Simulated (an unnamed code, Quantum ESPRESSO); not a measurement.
# KI (Pm-3m): what goes wrong in a phonon run

What do faulty inputs do to a phonon run on KI (Pm-3m)?

Calculated with Quantum ESPRESSO 7.5; DFT LDA, scalar-relativistic, plane waves, JTH PAW pseudopotentials.

### Step 1. The structure

The structure is cubic, space group Pm-3m (No. 221). The conventional cell has a = 4.124 Å, b = 4.124 Å, c = 4.124 Å, α = 90.00°, β = 90.00°, γ = 90.00°. Nearest to K lie 8 I at 3.57 Å. Nearest to I lie 8 K at 3.57 Å. Farther neighbours and most contacts between anions are not listed.

### Step 2. Ground state

Perturbation theory inherits every error of the wavefunctions, so the threshold is set near the limit of the arithmetic. With a gap, occupations are fixed, which also allows the response to an electric field.

Input file scf.in:

```
&CONTROL
  calculation = 'scf'
  prefix      = 'x'
  outdir      = './tmp'
  pseudo_dir  = './pseudo'
  tprnfor     = .true.
  tstress     = .true.
/
&SYSTEM
  ibrav       = 0
  nat         = 2
  ntyp        = 2
  ecutwfc     = 40.0
  ecutrho     = 200.0
  occupations = 'fixed'
  nbnd        = 10
/
&ELECTRONS
  conv_thr         = 1.0d-12
  mixing_beta      = 0.7
  electron_maxstep = 100
/
ATOMIC_SPECIES
 K      39.0983  K.upf
 I     126.9045  I.upf
CELL_PARAMETERS angstrom
     4.124186147    0.000000000    0.000000000
     0.000000000    4.124186147    0.000000000
     0.000000000    0.000000000    4.124186147
ATOMIC_POSITIONS crystal
 K      0.000000000   0.000000000   0.000000000
 I      0.500000000   0.500000000   0.500000000
K_POINTS automatic
 6 6 6 0 0 0
```

Started as:

```sh
$ OMP_NUM_THREADS=1 mpirun -n 4 pw.x -nk 4 -in scf.in > scf.out
```

The log of the run:

```text
[banners, grids, parts of the stress and lines that vanish by symmetry left out]
Program PWSCF v.7.5
     file K.upf: wavefunction(s)  3S 4S 3P 4P 0D renormalized
     file I.upf: wavefunction(s)  0S 0P renormalized
[...]
kinetic-energy cutoff     =      40.0000  Ry
     charge density cutoff     =     200.0000  Ry
     scf convergence threshold =      1.0E-12
[...]
Exchange-correlation= SLA PW NOGX NOGC
                           (   1   4   0   0   0   0   0)
[...]
48 Sym. Ops., with inversion, found
[...]
number of k points=    20
[...]
End of self-consistent calculation
[...]
highest occupied, lowest unoccupied level (ev):     3.6788    6.9887
!    total energy              =    -477.34570900 Ry
[...]
convergence has been achieved in  23 iterations
[...]
atom    1 type  1   force =     0.00000000    0.00000000    0.00000000
     atom    2 type  2   force =     0.00000000    0.00000000    0.00000000
     Total force =     0.000000     Total SCF correction =     0.000000
[...]
total   stress  (Ry/bohr**3)                   (kbar)     P=        0.06
[...]
XML data file, charge density, pseudopotentials, collected wavefunctions

   JOB DONE.
```

Run time: 3.6 s. Hardware: 4 MPI ranks of Arm Neoverse V2, shared host.

Read from the output:

```yaml
volume_per_atom: 35.07 Å³
pressure: 0.006000 GPa
gap_on_the_k_mesh: 3.310 eV
```

The cell stands at 0.0060 GPa, close enough for phonons.

### Step 3. Linear response on the mesh

Linear response treats each wavevector in the unit cell, with no supercell; the 2×2×2 mesh fixes the range of the force constants to be had.

Input file ph.in:

```
phonons
&INPUTPH
  prefix = 'x'
  outdir = './tmp'
  fildyn = 'x.dyn'
  tr2_ph = 1.0d-18
  epsil  = .true.
  ldisp  = .true.
  nq1    = 2
  nq2    = 2
  nq3    = 2
/
```

Started as:

```sh
$ OMP_NUM_THREADS=1 mpirun -n 4 ph.x -nk 4 -in ph.in > ph.out
```

The log of the run:

```text
[banners, grids, parts of the stress and lines that vanish by symmetry left out]
[banner, memory and clock lines left out]
Program PHONON v.7.5

     ./tmp/x.save/

     file K.upf: wavefunction(s)  3S 4S 3P 4P 0D renormalized
     file I.upf: wavefunction(s)  0S 0P renormalized

     IMPORTANT: XC functional enforced from input :
     Exchange-correlation= PW
                           (   1   4   0   0   0   0   0)
     Any further DFT definition will be discarded
     Please, verify this is what you really want

     G-vector sticks info

     Check: negative core charge=   -0.000001

     negative rho (up, down):  4.853E-03 0.000E+00
     Reading collected, re-writing distributed wavefunctions in ./tmp/

     Dynamical matrices for ( 2, 2, 2)  uniform grid of q-points
     (   4 q-points):
       N         xq(1)         xq(2)         xq(3)
       1   0.000000000   0.000000000   0.000000000
       2   0.000000000   0.000000000  -0.500000000
[...]
Number and degeneracy of irreps per q-point
       N         xq(1)         xq(2)         xq(3)   N irreps
       1   0.000000000   0.000000000   0.000000000       2
        3   3
       2   0.000000000   0.000000000  -0.500000000       4
[...]
3   0.000000000  -0.500000000  -0.500000000       4
[...]
4  -0.500000000  -0.500000000  -0.500000000       2
        3   3

     Calculation of q =    0.0000000   0.0000000   0.0000000

     phonons

     bravais-lattice index     =            0
     lattice parameter (alat)  =       7.7936  a.u.
     unit-cell volume          =     473.3816 (a.u.)^3
     number of atoms/cell      =            2
     number of atomic types    =            2
     kinetic-energy cut-off    =      40.0000  Ry
     charge density cut-off    =     200.0000  Ry
     convergence threshold     =      1.0E-18
     beta                      =       0.7000
     number of iterations used =            4
     Exchange-correlation= PW
                           (   1   4   0   0   0   0   0)

     celldm(1)=    7.79358  celldm(2)=    0.00000  celldm(3)=    0.00000
     celldm(4)=    0.00000  celldm(5)=    0.00000  celldm(6)=    0.00000

     crystal axes: (cart. coord. in units of alat)
               a(1) = (  1.0000  0.0000  0.0000 )
               a(2) = (  0.0000  1.0000  0.0000 )
               a(3) = (  0.0000  0.0000  1.0000 )

     reciprocal axes: (cart. coord. in units 2 pi/alat)
               b(1) = (  1.0000  0.0000  0.0000 )
               b(2) = (  0.0000  1.0000  0.0000 )
               b(3) = (  0.0000  0.0000  1.0000 )

     Atoms inside the unit cell:

     Cartesian axes

     site n.  atom      mass           positions (alat units)
        1  K      39.0983   tau(    1) = (    0.00000    0.00000    0.00000  )
        2  I     126.9045   tau(    2) = (    0.50000    0.50000    0.50000  )

     Computing dynamical matrix for
                    q = (   0.0000000   0.0000000   0.0000000 )

     49 Sym.Ops. (with q -> -q+G )

     G cutoff =  307.7121  (  22647 G-vectors)     FFT grid: ( 36, 36, 36)
     G cutoff =  246.1696  (  16279 G-vectors)  smooth grid: ( 32, 32, 32)
     number of k points=    20

     PseudoPot. # 1 for K  read from file:
     ./pseudo/K.upf
     Pseudo is Projector augmented-wave + core cor, Zval =  9.0
     Shape of augmentation charge: SINC**2

     PseudoPot. # 2 for I  read from file:
     ./pseudo/I.upf
     Pseudo is Projector augmented-wave + core cor, Zval =  7.0
     Shape of augmentation charge: SINC**2

     Mode symmetry, O_h (m-3m)  point group:

     Electric field:
     Dielectric constant
     Born effective charges in two ways

     Atomic displacements:
     There are    2 irreducible representations

     Representation     1      3 modes -  To be done

     Representation     2      3 modes -  To be done

     Alpha used in Ewald sum =   2.0000

     negative rho (up, down):  4.853E-03 0.000E+00

     Electric Fields Calculation

      thresh= 1.000E-02 alpha_mix =  0.700 |ddv_scf|^2 =  4.427E-07

      [... iterations left out ...]
      thresh= 6.013E-10 alpha_mix =  0.700 |ddv_scf|^2 =  3.886E-19

     End of electric fields calculation

          Dielectric constant in cartesian axis

          (       3.617996904       0.000000000       0.000000000 )
          (       0.000000000       3.617996904       0.000000000 )
          (       0.000000000       0.000000000       3.617996904 )

          Effective charges (d Force / dE) in cartesian axis without acoustic sum rule applied (asr)

           atom    1  K     Mean Z*:        1.23035
      Ex  (        1.23035        0.00000        0.00000 )
      Ey  (        0.00000        1.23035        0.00000 )
      Ez  (        0.00000        0.00000        1.23035 )
           atom    2  I     Mean Z*:       -1.24750
      Ex  (       -1.24750        0.00000        0.00000 )
      Ey  (        0.00000       -1.24750        0.00000 )
      Ez  (        0.00000        0.00000       -1.24750 )

          Effective charges Sum: Mean:       -0.01715
             -0.01715        0.00000        0.00000
              0.00000       -0.01715        0.00000
              0.00000        0.00000       -0.01715

          Effective charges (d Force / dE) in cartesian axis with asr applied:
           atom    1  K     Mean Z*:        1.23893
      E*x (        1.23893        0.00000        0.00000 )
      E*y (        0.00000        1.23893        0.00000 )
      E*z (        0.00000        0.00000        1.23893 )
           atom    2  I     Mean Z*:       -1.23893
      E*x (       -1.23893        0.00000        0.00000 )
      E*y (        0.00000       -1.23893        0.00000 )
      E*z (        0.00000        0.00000       -1.23893 )

     Representation #   1 modes #   1   2   3

     Self-consistent Calculation

[...]
[... iterations left out ...]
[...]
End of self-consistent calculation

     Convergence has been achieved

     Representation #   2 modes #   4   5   6

     Self-consistent Calculation

[...]
End of self-consistent calculation

     Convergence has been achieved

     Number of q in the star =    1
     List of q in the star:
[...]
Dielectric constant in cartesian axis

          (       3.617996904       0.000000000       0.000000000 )
          (       0.000000000       3.617996904       0.000000000 )
          (       0.000000000       0.000000000       3.617996904 )

          Effective charges (d Force / dE) in cartesian axis without acoustic sum rule applied (asr)

           atom    1  K     Mean Z*:        1.23035
      Ex  (        1.23035        0.00000        0.00000 )
      Ey  (        0.00000        1.23035        0.00000 )
      Ez  (        0.00000        0.00000        1.23035 )
           atom    2  I     Mean Z*:       -1.24750
      Ex  (       -1.24750        0.00000        0.00000 )
      Ey  (        0.00000       -1.24750        0.00000 )
      Ez  (        0.00000        0.00000       -1.24750 )

          Effective charges Sum: Mean:       -0.01715
             -0.01715        0.00000        0.00000
              0.00000       -0.01715        0.00000
              0.00000        0.00000       -0.01715

          Effective charges (d Force / dE) in cartesian axis with asr applied:
           atom    1  K     Mean Z*:        1.23893
      E*x (        1.23893        0.00000        0.00000 )
      E*y (        0.00000        1.23893        0.00000 )
      E*z (        0.00000        0.00000        1.23893 )
           atom    2  I     Mean Z*:       -1.23893
      E*x (       -1.23893        0.00000        0.00000 )
      E*y (        0.00000       -1.23893        0.00000 )
      E*z (        0.00000        0.00000       -1.23893 )

          Effective charges (d P / du) in cartesian axis

           atom      1K
      Px  (        1.23035        0.00000        0.00000 )
      Py  (        0.00000        1.23035        0.00000 )
      Pz  (        0.00000        0.00000        1.23035 )
           atom      2I
      Px  (       -1.24750        0.00000        0.00000 )
      Py  (        0.00000       -1.24750        0.00000 )
      Pz  (        0.00000        0.00000       -1.24750 )

     Diagonalizing the dynamical matrix

     q = (    0.000000000   0.000000000   0.000000000 )

 **************************************************************************
     freq (    1) =       0.025111 [THz] =       0.837625 [cm-1]
     freq (    2) =       0.025111 [THz] =       0.837625 [cm-1]
     freq (    3) =       0.025111 [THz] =       0.837625 [cm-1]
     freq (    4) =       2.647392 [THz] =      88.307482 [cm-1]
     freq (    5) =       2.647392 [THz] =      88.307482 [cm-1]
     freq (    6) =       2.647392 [THz] =      88.307482 [cm-1]
 **************************************************************************

     Mode symmetry, O_h (m-3m)  point group:

     freq (   1-   3) =          0.8  [cm-1]   --> T_1u G_15  G_4- I
     freq (   4-   6) =         88.3  [cm-1]   --> T_1u G_15  G_4- I

     Calculation of q =    0.0000000   0.0000000  -0.5000000
     [... set-up and bands at k+q left out ...]

     Mode symmetry, D_4h(4/mmm) point group:

     Atomic displacements:
     There are    4 irreducible representations

[...]
Message from routine init_vloc:
     Interpolation table for Vloc re-allocated

     Alpha used in Ewald sum =   2.0000

     negative rho (up, down):  4.853E-03 0.000E+00

     Representation #   1 mode #   1

[...]
Convergence has been achieved

     Representation #   2 modes #   2   3

[...]
Convergence has been achieved

     Representation #   3 mode #   4

[...]
Convergence has been achieved

     Representation #   4 modes #   5   6

[...]
Convergence has been achieved

     Number of q in the star =    3
     List of q in the star:
[...]
Diagonalizing the dynamical matrix

     q = (    0.000000000   0.000000000  -0.500000000 )

[...]
freq (    1) =       1.135155 [THz] =      37.864703 [cm-1]
     freq (    2) =       1.135155 [THz] =      37.864703 [cm-1]
     freq (    3) =       2.203269 [THz] =      73.493158 [cm-1]
     freq (    4) =       2.203269 [THz] =      73.493158 [cm-1]
     freq (    5) =       2.452143 [THz] =      81.794703 [cm-1]
     freq (    6) =       4.132688 [THz] =     137.851627 [cm-1]
[...]
Mode symmetry, D_4h(4/mmm) point group:

     freq (   1-   2) =         37.9  [cm-1]   --> E_g  X_5  M_5
     freq (   3-   4) =         73.5  [cm-1]   --> E_u  X_5' M_5'
     freq (   5-   5) =         81.8  [cm-1]   --> A_1g X_1  M_1
     freq (   6-   6) =        137.9  [cm-1]   --> A_2u X_4' M_4'

     Calculation of q =    0.0000000  -0.5000000  -0.5000000
     [... set-up and bands at k+q left out ...]

     Mode symmetry, D_4h(4/mmm) point group:

     Atomic displacements:
     There are    4 irreducible representations

[...]
Alpha used in Ewald sum =   2.0000

     negative rho (up, down):  4.853E-03 0.000E+00

     Representation #   1 mode #   1

[...]
Convergence has been achieved

     Representation #   2 mode #   2

[...]
Convergence has been achieved

     Representation #   3 modes #   3   4

[...]
Convergence has been achieved

     Representation #   4 modes #   5   6

[...]
Convergence has been achieved

     Number of q in the star =    3
     List of q in the star:
[...]
3  -0.500000000   0.000000000  -0.500000000

     Diagonalizing the dynamical matrix

     q = (    0.000000000  -0.500000000  -0.500000000 )

[...]
freq (    1) =       0.837624 [THz] =      27.940124 [cm-1]
     freq (    2) =       1.959353 [THz] =      65.356992 [cm-1]
     freq (    3) =       1.959353 [THz] =      65.356992 [cm-1]
     freq (    4) =       2.097894 [THz] =      69.978204 [cm-1]
     freq (    5) =       3.254390 [THz] =     108.554763 [cm-1]
     freq (    6) =       3.254390 [THz] =     108.554763 [cm-1]
[...]
Mode symmetry, D_4h(4/mmm) point group:

     freq (   1-   1) =         27.9  [cm-1]   --> B_1u X_2' M_2'
     freq (   2-   3) =         65.4  [cm-1]   --> E_u  X_5' M_5'
     freq (   4-   4) =         70.0  [cm-1]   --> A_2u X_4' M_4'
     freq (   5-   6) =        108.6  [cm-1]   --> E_u  X_5' M_5'

     Calculation of q =   -0.5000000  -0.5000000  -0.5000000
     [... set-up and bands at k+q left out ...]

     Mode symmetry, O_h (m-3m)  point group:

     Atomic displacements:
     There are    2 irreducible representations

     Representation     1      3 modes -  To be done

     Representation     2      3 modes -  To be done

     Alpha used in Ewald sum =   2.0000

     negative rho (up, down):  4.853E-03 0.000E+00

     Representation #   1 modes #   1   2   3

     Self-consistent Calculation

[...]
[... iterations left out ...]
[...]
End of self-consistent calculation

     Convergence has been achieved

     Representation #   2 modes #   4   5   6

     Self-consistent Calculation

      thresh= 1.000E-02 alpha_mix =  0.700 |ddv_scf|^2 =  1.820E-06

      [... iterations left out ...]
      thresh= 2.884E-10 alpha_mix =  0.700 |ddv_scf|^2 =  3.924E-21

     End of self-consistent calculation

     Convergence has been achieved

     Number of q in the star =    1
     List of q in the star:
          1  -0.500000000  -0.500000000  -0.500000000

     Diagonalizing the dynamical matrix

     q = (   -0.500000000  -0.500000000  -0.500000000 )

 **************************************************************************
     freq (    1) =       2.137206 [THz] =      71.289531 [cm-1]
     freq (    2) =       2.137206 [THz] =      71.289531 [cm-1]
     freq (    3) =       2.137206 [THz] =      71.289531 [cm-1]
     freq (    4) =       3.083469 [THz] =     102.853440 [cm-1]
     freq (    5) =       3.083469 [THz] =     102.853440 [cm-1]
     freq (    6) =       3.083469 [THz] =     102.853440 [cm-1]
 **************************************************************************

     Mode symmetry, O_h (m-3m)  point group:

     freq (   1-   3) =         71.3  [cm-1]   --> T_2g G_25' G_5+
     freq (   4-   6) =        102.9  [cm-1]   --> T_1u G_15  G_4-
```

Wall time 1.8 min (4 MPI ranks).

Read from the output:

| Item | Value |
| --- | --- |
| miss of the charge sum rule | 0.01715 e |
| largest acoustic frequency at the zone centre before the sum rule | 0.84 cm⁻¹ |
| highest optical zone-centre mode (no LO-TO term) | 88.31 cm⁻¹ |
| lowest optical zone-centre mode | 88.31 cm⁻¹ |
| mean high-frequency dielectric constant | 3.618 |
| largest Born charge in size (third of the trace) | 1.248 e |
| lowest mode on the q mesh (acoustic ones at the zone centre apart) | 27.94 cm⁻¹ |

Frequencies (cm⁻¹) at each irreducible wavevector; negative means imaginary. Frequencies by wavevector:

```csv
q (fractions),star,mode 1,mode 2,mode 3,mode 4,mode 5,mode 6
0 0 0,1,0.84,0.84,0.84,88.31,88.31,88.31
0 0 -0.5,3,37.86,37.86,73.49,73.49,81.79,137.8
0 -0.5 -0.5,3,27.94,65.36,65.36,69.98,108.5,108.5
-0.5 -0.5 -0.5,1,71.29,71.29,71.29,102.8,102.8,102.8
```

Born charge (rows field, columns displacement), before the sum rule (e), principal values of the symmetric part by kind of site:

```csv
atom,atoms with these values,low,middle,high,mean
K1,1,1.23,1.23,1.23,1.23
I2,1,-1.25,-1.25,-1.25,-1.25
```

In full for I2:

```
-1.25  0.00  0.00
 0.00 -1.25  0.00
 0.00  0.00 -1.25
```

High-frequency dielectric tensor:

```
3.62 0.00 0.00
0.00 3.62 0.00
0.00 0.00 3.62
```

The acoustic modes at Γ come out as far as 0.8 cm⁻¹ from zero, where they should vanish, a small numerical error; the Born charges miss their sum rule by 0.017 e, which is good.

### Step 4. Ground state: a ground state far from converged

A fault is put into the input on purpose.

scf.in: that of step 2 with these lines changed.

```diff
@@ -18,5 +18,5 @@
 &ELECTRONS
-  conv_thr         = 1.0d-12
+  conv_thr         = 0.001
   mixing_beta      = 0.7
-  electron_maxstep = 100
+  electron_maxstep = 60
 /
```

Started as:

```sh
$ OMP_NUM_THREADS=1 mpirun -n 4 pw.x -nk 4 -in scf.in > scf.out
```

The log of the run:

```text
[banners, grids, parts of the stress and lines that vanish by symmetry left out]
[banner, memory and clock lines left out]
Program PWSCF v.7.5

[...]
kinetic-energy cutoff     =      40.0000  Ry
     charge density cutoff     =     200.0000  Ry
     scf convergence threshold =      1.0E-03
[...]
Exchange-correlation= SLA PW NOGX NOGC
                           (   1   4   0   0   0   0   0)
[...]
48 Sym. Ops., with inversion, found
[...]
number of k points=    20
[...]
End of self-consistent calculation
[...]
highest occupied, lowest unoccupied level (ev):     3.6746    6.9667
!    total energy              =    -477.34564898 Ry
[...]
convergence has been achieved in   3 iterations
[...]
atom    1 type  1   force =     0.00000000    0.00000000    0.00000000
     atom    2 type  2   force =     0.00000000    0.00000000    0.00000000
     Total force =     0.000000     Total SCF correction =     0.000000
[...]
total   stress  (Ry/bohr**3)                   (kbar)     P=       -1.28
[...]
XML data file, charge density, pseudopotentials, collected wavefunctions
```

Wall time 1.6 s (4 MPI ranks); 6.1 s of CPU time.

The run ended normally, but on settings that are not sound.

The fault: a ground state far from converged; the pressure is -0.128 GPa against 0.006000 GPa in the sound run.

Errors of the wavefunctions pass into the response; the ground state has to be converged as tightly as in the sound run.

[end of part 1 of 2]

[Host names and launcher messages were left out of these logs when they were recorded.]

[Logs are printed without paths, hosts, clocks, repeated set-up lines and the standing remarks that a program may print on its own settings, such as how far it seeks lower states.]

[Hosts, paths, dates, database ids (printed as entryN), source tags and the programs' standing remarks are cut or masked in the printed files.]
